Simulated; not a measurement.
# The substitutional impurity B_O in SiO2 (P3_121) at charge −1, part 2 of 2

Wanted: the geometry of B_O at charge −1 in SiO2 (P3_121), and the states that it brings. We take a cell of 72 host atoms with 1 O taken out and 1 B put in.

Plane-wave PAW DFT, r2SCAN; relaxation and single points of a defect supercell at fixed charge in a uniform background.

So far: The structure; Geometry, r2SCAN.

## (2) Geometry, r2SCAN (continued)

Level of this step: plane-wave PAW DFT, r2SCAN; relaxation of all atoms of a defect supercell at fixed charge in a uniform background; PAW set soft_1.

Relaxation path:

```csv
step,energy less that of the first step (eV),largest force component (eV/Å)
1,0.0000,8.4129
2,-3.5974,4.0532
3,-5.5367,1.7259
4,-5.8280,0.7743
5,-5.8842,0.1027
6,-5.8856,0.1050
7,-5.8886,0.0192
8,-5.8886,0.0193
```

The atoms that moved most (Å, from the sites as typed, ahead of the random displacement, the mean shift of all atoms taken out):

```csv
atom,dx,dy,dz,length
B14,0.131,0.318,-0.181,0.389
O9,0.181,-0.338,0.034,0.385
O35,-0.264,0.085,0.237,0.365
O34,-0.201,0.193,0.191,0.338
O4,0.146,-0.157,-0.127,0.249
O8,0.168,-0.053,-0.170,0.245
O40,0.185,-0.052,-0.125,0.230
Si30,-0.097,0.144,0.044,0.179
```

The largest force component ends at 0.0193 eV/Å, within the tolerance of 0.02 eV/Å. The energy fell by 5.89 eV, counted from the randomly displaced start.

Neighbours of B14 at the end:

```csv
atom,distance (Å)
Si10,1.862
Si30,1.867
O34,2.888
O9,2.919
O16,2.940
O35,2.953
O4,2.976
O15,3.020
```

## (3) Single point

Defect states can disperse in a cell of this size, so the energy is taken again at a 2×2×2 shifted mesh, on the relaxed structure. This run also reports how far each state near the gap is spread, and the spin density at the nuclei.

The sampling is now a 2×2×2 shifted mesh.

The input, qm1_M2.point/input.yaml:

```yaml
crystal:
  checkpoint: "../qm1_M2.relax.run"
  host: checkpoint
total_charge: -1
basis:
  ecutwfc: 500
  xc_grid: 2
hamiltonian:
  xc: r2scan
  pseudopotentials: { kind: paw, paw: { folder: soft_1 } }
kpoints:
  mp_grid: { grid: [2, 2, 2], shift: [0.5, 0.5, 0.5] }
magnetization:
  spin_polarized: true
  initial_magnetization: 2
  spin_locking: { lock_magnetization: hard }
scf:
  occupations: { method: fermi_dirac, width: 0.01 }
  max_iter: 100
output:
  forces: true
  eigenvalues: true
  charged_corrections:
    epsilon: [2.49, 2.49, 2.52]
    static_epsilon: [4.64, 4.64, 4.86]
    defect_position: [0.293394, 0.427913, 0.558959]
  eigenstates: { localisation: true }
  populations: true
  efg: {}
  band_densities: [{ bands: [v1, v1] }, { bands: [c1, c1] }]
  write_density: true
  write_potential: true
  volumetric_format: npy
checkpoint:
  read: "../qm1_M2.relax.run"
  write: "../qm1_M2.point.run"
  compress: false
  write_wavefunctions: false
  write_every: 100000
```

Run with:

```sh
$ dft run input.yaml --threads 4 --pin off --max-ram 15073MiB --backend cpu --events-out ev --progress --plain --runs-dir out
```

Numbers of over 12 decimals in the logs are rounded to 6 here.

The program printed:

```text
[...]
crystal.checkpoint: the structure is that of <dir>, a `relax` run, at its step 8: its result, under r2scan at a charge of -1 e; 72 atoms read, 0 with a starting moment; crystal.structure_sha256 for this input is
[...]
Crystal: 72 atoms, lattice volume = 908.797 Å³
Basis set: ecut = 500 eV, 23025 PW (Γ), exchange–correlation on 144×144×160 points (8 copies of the dense FFT grid, shifted against one another)
Bands: 264, of which v1, the nominal top of the filled ones, is band 191 counted from 1 (190 counted from 0)
Symmetry: 1 space group operations
[...]
k-points: 4 of 8 (time reversal used)
[...]
Stability of the state it starts from, as read at its close in the collinear treatment: not read, because the mixer in use, unlike msr1, does not test its closes by its own steps (another_mixer); its run was given moments
Starting moments: Σ|m| = 2 μB on 72 of 72 sites; this step starts from the density that it was given
[...]
SCF iter   5: F=-42298.023466 eV  HF=-42298.023466 eV  |F-HF|=5.68e-9  |Δ(HF+E_count)|=   5.89e-8  Δρ=1.30e-6 (↑1.30e-6 ↓1.25e-6)  dr2=5.29e-8  dr2_τ=3.70e-10  dr2_m=5.65e-10  M=2.000 μB ∫|m|=2.085 μB  ethr=2.62e-11  ⟨swp⟩=13.4  Hψ=15318  notcnv=0
SCF 1 converged in 5 iterations: F = -42298.023466 eV  dr2 = 5.29e-8
[...]
this state was not tested for a lower state beside it, because the mixer in use, unlike msr1, does not test its closes by its own steps (another_mixer; see scf.mixing.algorithm and scf.lower_state_search)
SCF converged after 5 iterations
Magnetization: 2.0000 μB (192.0000 up, 190.0000 down)
Absolute magnetization: 2.0864 μB (∫|ρ↑−ρ↓|, with the PAW one-centre terms)
[...]
Per-site moments (μB) at R_I (Å): [(2.1473121245227416e-5, 0.664591), (-0.000247548, 0.662676), (1.3197623355411086e-5, 0.662686), [... 69 left out ...]
Free energy (F): -42298.023466 eV
[...]
Internal energy: -42298.023466 eV  (E = F + TS)
E sigma→0 (E₀):  -42298.023466 eV
Fermi energy:    7.178096 (↑ 7.612317, ↓ 6.184674) eV
[...]
--- Forces (eV/Å), atoms counted from 1 ---
  atom   1  Si    -0.00568392     0.00338711    -0.00808040
  atom   2  Si    -0.00239185     0.00222726    -0.00333418
  [... 1 atom left out ...]
  atom   4  O      0.00541201    -0.00108650    -0.00173593
  [... 4 atoms left out ...]
  atom   9  O      0.00544439    -0.01951074    -0.00016013
  atom  10  Si    -0.01287795     0.00663776    -0.00844055
  [... 3 atoms left out ...]
  atom  14  B     -0.01122201     0.01560007     0.01549638
  atom  15  O     -0.00654755     0.00105357     0.00668678
  atom  16  O      0.00098994     0.00020214    -0.00291757
  [... 13 atoms left out ...]
  atom  30  Si     0.01540438    -0.00916853    -0.01339482
  [... 3 atoms left out ...]
  atom  34  O     -0.00940076     0.00117859    -0.00400820
  atom  35  O      0.00763718     0.00547986     0.00212005
  [... 9 atoms left out ...]
  atom  45  O      0.00178293    -0.00187449    -0.00842058
  [... 27 atoms left out ...]
  max |Σ_I F_I| component: 1.80e-4 eV/Å
--- PAW observables at the nuclei: V_zz in 10²¹ V/m², potentials from the cell's mean, atoms counted from 1 ---
  [... 6 lines on atoms farther from the defect left out ...]
  atom   4  O  V_zz =    +8.134510   η = 0.3223   by run symmetry: allowed
            electrostatic potential = -619.794261 V   contact ρ = 2153.256373 e/Å³   contact ρ_s (e/Å³): all electrons +0.105467, valence +0.148537
  [... 8 lines on atoms farther from the defect left out ...]
  atom   9  O  V_zz =    +8.498766   η = 0.3035   by run symmetry: allowed
[...]
atom  10  Si V_zz =    -7.449459   η = 0.0558   by run symmetry: allowed
[...]
atom  14  B  V_zz =    -1.939935   η = 0.1225   by run symmetry: allowed
[...]
atom  15  O  V_zz =    +8.798313   η = 0.2991   by run symmetry: allowed
[...]
atom  16  O  V_zz =    +8.312055   η = 0.2744   by run symmetry: allowed
[...]
atom  30  Si V_zz =    -7.072366   η = 0.1399   by run symmetry: allowed
[...]
atom  34  O  V_zz =    +7.798237   η = 0.3169   by run symmetry: allowed
[...]
atom  35  O  V_zz =    +8.090411   η = 0.3964   by run symmetry: allowed
[...]
atom  45  O  V_zz =    +9.415589   η = 0.1258   by run symmetry: allowed
[...]
F Makov-Payne    = n/a  (the rows are of the electrons' constant alone; dft place-levels tells what screens the charge)
[...]
--- Band table (eV; the first three rows and the last of 8) ---
[...]
[... further k-points left out ...]
--- Löwdin populations: 72 sites ---
  site symbol       q [e]    m [muB]
     0     Si      2.2036     0.0001
     1     Si      2.2129    -0.0003
  [... 1 atom left out ...]
     3      O      6.7921     0.0251
  [... 4 atoms left out ...]
     8      O      6.7974     0.0101
     9     Si      2.5209     0.0534
  [... 3 atoms left out ...]
    13      B      3.8297     1.6558
    14      O      6.7887     0.0265
    15      O      6.7917     0.0257
  [... 13 atoms left out ...]
    29     Si      2.5246     0.0615
  [... 3 atoms left out ...]
    33      O      6.7920     0.0195
    34      O      6.7975     0.0200
  [... 9 atoms left out ...]
    44      O      6.7897     0.0052
  [... 27 atoms left out ...]
  spilling = 0.013651 (of n_electrons = 382.000000)
--- Band densities, each state counted as filled ---
  window                                       electrons  max residual (eV)  cut levels
  bands: [v1, v1]                    1.000000 + 1.000000             4.9e-4           0
  bands: [c1, c1]                    1.000000 + 1.000000             4.7e-4           0
```

The job ended after 4.2 min (4 threads of Arm Neoverse V1, shared host; peak memory 6.1 GiB).

Under r2SCAN at a 2×2×2 shifted mesh the largest force component on this structure is 0.02 eV/Å.

States next to the filling edge at the first k-point, on the run's own zero (eigenstates.tsv). The participation number counts the atoms that a state is spread over, of 72; bands count from 0.

```csv
spin,band,energy (eV),occupation,participation,largest share on,share
down,184,1.847,1.00,36.5,O68,0.06
down,185,1.922,1.00,29.1,O35,0.10
down,186,1.990,1.00,26.7,O9,0.09
down,187,2.029,1.00,16.2,O4,0.15
down,188,2.160,1.00,13.3,O16,0.18
down,189,4.139,1.00,4.9,B14,0.38
down,190,8.232,0.00,3.7,B14,0.50
down,191,8.415,0.00,3.7,B14,0.50
down,192,9.572,0.00,60.9,B14,0.03
down,193,10.171,0.00,49.1,O41,0.03
down,194,10.360,0.00,47.0,O5,0.05
up,186,1.929,1.00,39.8,O9,0.07
up,187,1.998,1.00,18.8,O34,0.13
up,188,2.058,1.00,12.5,O16,0.18
up,189,3.710,1.00,5.1,B14,0.38
up,190,5.657,1.00,2.3,B14,0.64
up,191,6.126,1.00,2.3,B14,0.65
up,192,9.511,0.00,62.4,O72,0.03
up,193,10.155,0.00,49.8,O18,0.03
up,194,10.300,0.00,47.1,O5,0.05
up,195,10.436,0.00,55.5,O59,0.03
up,196,10.895,0.00,60.7,O50,0.03
```

Under r2SCAN at the first k-point of a 2×2×2 shifted mesh, the highest filled state is spin up, spread over 2 of 72 atoms, and the lowest empty one, 2.11 eV above it, is spin down, spread over 4 of 72 atoms.

Löwdin populations of the atoms near the centre, and their excess over far atoms of the same element, which can also hold differences between inequivalent host sites (the log counts sites from 0):

```csv
atom,distance from the centre (Å),electrons,excess
B14,0.39,3.830,-
Si10,1.69,2.521,0.315
Si30,1.76,2.525,0.319
O16,2.62,6.792,-0.004
O15,2.74,6.789,-0.007
O4,2.84,6.792,-0.003
O35,2.89,6.797,0.002
O9,2.91,6.797,0.002
```

The largest moments in the atoms' spheres: B14 0.54, O15 0.02, O16 0.02, O4 0.02, O27 0.02, O35 0.02 μB.

Isotropic hyperfine couplings from the contact spin densities (Fermi contact term with core polarisation, no dipolar part), the largest:

```csv
atom,isotope,distance from the centre (Å),contact spin density (e/Å³),A (MHz)
B14,11B,0.39,1.54,163.6
Si10,29Si,1.69,-0.550,36.2
Si30,29Si,1.76,-0.405,26.6
O16,17O,2.62,0.388,-17.4
O26,17O,3.38,0.304,-13.7
O15,17O,2.74,0.286,-12.9
O27,17O,3.42,0.190,-8.5
O35,17O,2.89,0.186,-8.3
O58,17O,3.60,0.161,-7.2
O70,17O,3.58,0.146,-6.5
```

Spin density in the bc plane at fractional x = 0.293, through the centre, with atoms of Si and O and B within 0.45 Å of it.

Ten even steps from '_' (-0.03 e/Å³) to '@' (0.36 e/Å³), each cell a mean:
```
________________________________________________________
________________________________________________________
________________________________________________________
________________________________________________________
________________________________________________________
________________________________________________________
______________________......____________________________
__________________......::....__________________________
________________....::::--..____________________________
________________..::--====..____________________________
________________..::::==++==--::....____________________
______________________..**@@##==::..____________________
______________________::==**++--....____________________
______________________..::::::....______________________
______________________..........________________________
________________________________________________________
________________________________________________________
________________________________________________________
________________________________________________________
________________________________________________________
________________________________________________________
________________________________________________________
________________________________________________________
________________________________________________________
```
Columns run along b (9.8 Å), rows up along c (10.8 Å). Atoms in or near the plane, at fractional coordinates: Si at (0.27, 0.00), O at (0.43, 0.06), Si at (0.26, 0.49), B at (0.46, 0.54), Si at (0.77, 0.00), O at (0.93, 0.05), Si at (0.77, 0.51), O at (0.94, 0.55), O at (0.58, 0.80).

Electrostatic potential energy in the bc plane at fractional x = 0.293, through the centre, with atoms of Si and O and B within 0.45 Å of it. With pseudopotentials it is smooth inside the atoms' cores, unlike the true potential.

Ten even steps from '_' (-32 eV) to '@' (10 eV), each cell a mean:
```
@@@@@@@@%%**::__..__++%%@@@@@@@@@@@@%%**::____..++%%%%@@
@@@@@@@@@@%%**==--++##%%@@@@@@@@@@@@@@%%**==--++##@@@@@@
@@@@@@@@@@@@%%%%%%%%@@@@@@@@@@@@@@@@@@@@%%%%%%%%@@@@@@@@
@@@@@@@@@@@@@@@@@@@@@@@@@@@@%%****%%@@@@@@@@@@@@@@@@@@@@
##++##@@@@@@@@@@@@@@@@@@@@@@++..::**@@@@@@@@@@@@@@@@@@@@
==::++%%@@@@@@@@@@@@@@@@@@%%**::--##@@@@@@@@@@@@@@@@@@%%
==--++##@@@@@@@@@@@@@@@@%%##==::==**%%@@@@@@@@@@@@@@%%**
____::**%%@@@@@@@@@@@@@@%%**..____==%%@@@@@@@@@@@@@@##==
..__--**%%@@@@@@@@@@@@@@%%**--..::**%%%%%%@@@@@@@@%%##==
++++##%%%%%%%%%%%%%%%%##++++****##%%%%%%####**####--....
++%%@@@@%%##==::::++##--____++%%@@@@@@##==..__::==______
%%@@@@@@%%++..::::..**==..::**@@@@@@%%**....::__--::..--
@@@@@@@@%%++..::::..**%%####@@@@@@@@@@##--____..++%%%%@@
@@@@@@@@@@##++::::++%%@@@@@@@@@@@@@@@@%%##++++**%%@@@@@@
@@@@@@@@@@@@%%%%%%%%@@@@@@@@@@@@@@@@@@@@@@%%%%%%@@@@@@@@
@@@@@@@@@@@@@@@@@@@@@@@@@@@@@@@@@@@@@@@@@@@@@@@@@@@@@@@@
@@@@@@@@@@@@@@@@@@@@@@@@@@@@%%##%%@@@@@@@@@@@@@@@@@@@@@@
****%%%%@@@@@@@@@@@@@@@@@@%%**==**%%@@@@@@@@@@@@@@@@@@%%
----++##@@@@@@@@@@@@@@@@%%**--::++##@@@@@@@@@@@@@@@@%%**
____::**%%@@@@@@@@@@@@%%##--____::**%%@@@@@@@@@@@@%%##--
____::**##%%@@@@@@@@@@%%**==..__::**%%%%@@@@@@@@@@%%##==
++++**%%##**######%%**..__..++++##%%%%##%%####%%##--..--
**%%%%@@%%##++::..----______##%%%%@@%%##==::..--==______
%%@@@@@@%%**....::__--::::++@@@@@@@@%%**......__--::..--
```
Columns run along b (9.8 Å; values clipped at the 3rd and 97th percentile), rows up along c (10.8 Å). Atoms in or near the plane, at fractional coordinates: Si at (0.27, 0.00), O at (0.43, 0.06), Si at (0.26, 0.49), B at (0.46, 0.54), Si at (0.77, 0.00), O at (0.93, 0.05), Si at (0.77, 0.51), O at (0.94, 0.55), O at (0.58, 0.80).

Valence density in the bc plane at fractional x = 0.293, through the centre, with atoms of Si and O and B within 0.45 Å of it. It is the smooth field of the valence electrons, not physical close to the nuclei.

Values in e/Å³, 13 rows by 16 columns, each cell a mean:
```
0.1 0.0 0.1 0.3 0.3 0.2 0.3 0.2 0.1 0.0 0.1 0.3 0.3 0.2 0.3 0.3
0.1 0.1 0.1 0.1 0.2 0.1 0.0 0.1 0.4 0.4 0.1 0.1 0.1 0.1 0.0 0.1
1.3 0.9 0.1 0.0 0.0 0.0 0.0 0.2 1.9 2.4 0.4 0.1 0.0 0.0 0.0 0.3
1.1 0.8 0.2 0.1 0.0 0.0 0.0 0.2 0.7 0.8 0.3 0.1 0.0 0.0 0.1 0.3
0.4 0.3 0.4 0.4 0.1 0.1 0.2 0.5 0.5 0.3 0.4 0.6 0.3 0.1 0.4 0.7
0.9 0.2 0.4 0.5 0.3 0.5 0.7 0.8 0.7 0.3 0.2 0.5 0.3 0.6 3.4 5.0
0.3 0.1 0.2 0.3 0.2 0.6 0.7 0.5 0.3 0.1 0.1 0.3 0.3 0.4 1.3 1.6
0.0 0.0 0.1 0.3 0.2 0.2 0.2 0.1 0.1 0.0 0.1 0.2 0.3 0.1 0.1 0.1
0.2 0.1 0.1 0.1 0.1 0.0 0.0 0.1 0.4 0.3 0.1 0.1 0.1 0.0 0.0 0.1
1.0 0.5 0.1 0.0 0.0 0.0 0.0 0.3 1.3 1.0 0.2 0.0 0.0 0.0 0.1 0.4
0.5 0.4 0.3 0.2 0.1 0.0 0.1 0.3 0.5 0.4 0.3 0.2 0.1 0.0 0.1 0.3
0.5 0.3 0.8 0.8 0.3 0.4 2.2 2.6 0.6 0.3 0.6 0.6 0.2 0.3 1.5 2.0
0.5 0.1 0.3 0.4 0.2 0.7 3.4 3.7 0.5 0.1 0.2 0.4 0.2 0.6 3.4 4.0
```
Columns run along b (9.8 Å), rows up along c (10.8 Å). Atoms in or near the plane, at fractional coordinates: Si at (0.27, 0.00), O at (0.43, 0.06), Si at (0.26, 0.49), B at (0.46, 0.54), Si at (0.77, 0.00), O at (0.93, 0.05), Si at (0.77, 0.51), O at (0.94, 0.55), O at (0.58, 0.80).

From the caveats of place-levels on the r2SCAN run of this state at a 2×2×2 shifted mesh, each cut to its opening words:

- charge −1 (2 μB): its displacements don't fall off away from the defect: farther atoms stand 0.035 Å off the host's places
- charge −1 (2 μB): flagged: stability check not made

## (4) Outcome

```yaml
charge: −1
total_moment: 2.00 μB, locked in the input
energy_gained_in_the_first_finished_relaxation_of_this_state_as_set_up: 5.89 eV, from the randomly displaced start
largest_displacement_from_the_ideal_sites: 0.39 Å
neighbours_of_b14: Si 1.86, Si 1.87, O 2.89, O 2.92, O 2.94, O 2.95, O 2.98 Å
correction_by_place_levels_image_charge_and_alignment_r2scan: 0.38 eV
move_of_b14_off_its_site: 0.39 Å
highest_filled_state_at_the_first_k_point: spin up, spread over 2 of 72 atoms
lowest_empty_state_at_the_first_k_point: 2.11 eV above it, spin down, spread over 4 of 72 atoms
largest_contact_hyperfine_coupling: 164 MHz (11B, B14)
```

What this shows: At charge −1 the cell relaxes by 5.89 eV from its start (a figure that depends in part on that start) in its first finished relaxation; after the last one (r2SCAN) atoms stand up to 0.39 Å from the ideal sites; at the first k-point the highest filled state is spread over 2 of 72 atoms and the lowest empty one lies 2.11 eV above it. place-levels (r2SCAN) holds charge −1 at 2 μB (lowest) and 0 μB (0.33 eV over the lowest), and puts (0/−1) at 4.45 eV and (−1/−2) at 5.10 eV above the valence top, with a gap of 6.60 eV. The energy fell by 5.889 eV from the randomly displaced start; against the sites as typed, B14 ends farthest off, by 0.39 Å, once the mean shift is taken out. Against a neutral run at the same places, place-levels reads the difference in charge as narrow (0.89 Å where it is widest against the cell, wide from 1.48 Å); the carrier so read can be that of either run. What this leaves open: r2SCAN makes the gap too small and tends to spread out bound carriers.

[Logs are printed without paths, hosts, clocks, repeated set-up lines and the standing remarks that a program may print on its own settings, such as how far it seeks lower states.]

[Hosts, paths, dates, database ids (printed as entryN), source tags and the programs' standing remarks are cut or masked in the printed files.]

[A defect's name tells the site on which it was built; relaxed atoms can leave that site.]

[For some hosts the program warned that the k-mesh of the response run may be too coarse for force constants and the static dielectric constant; such warnings are not shown here.]
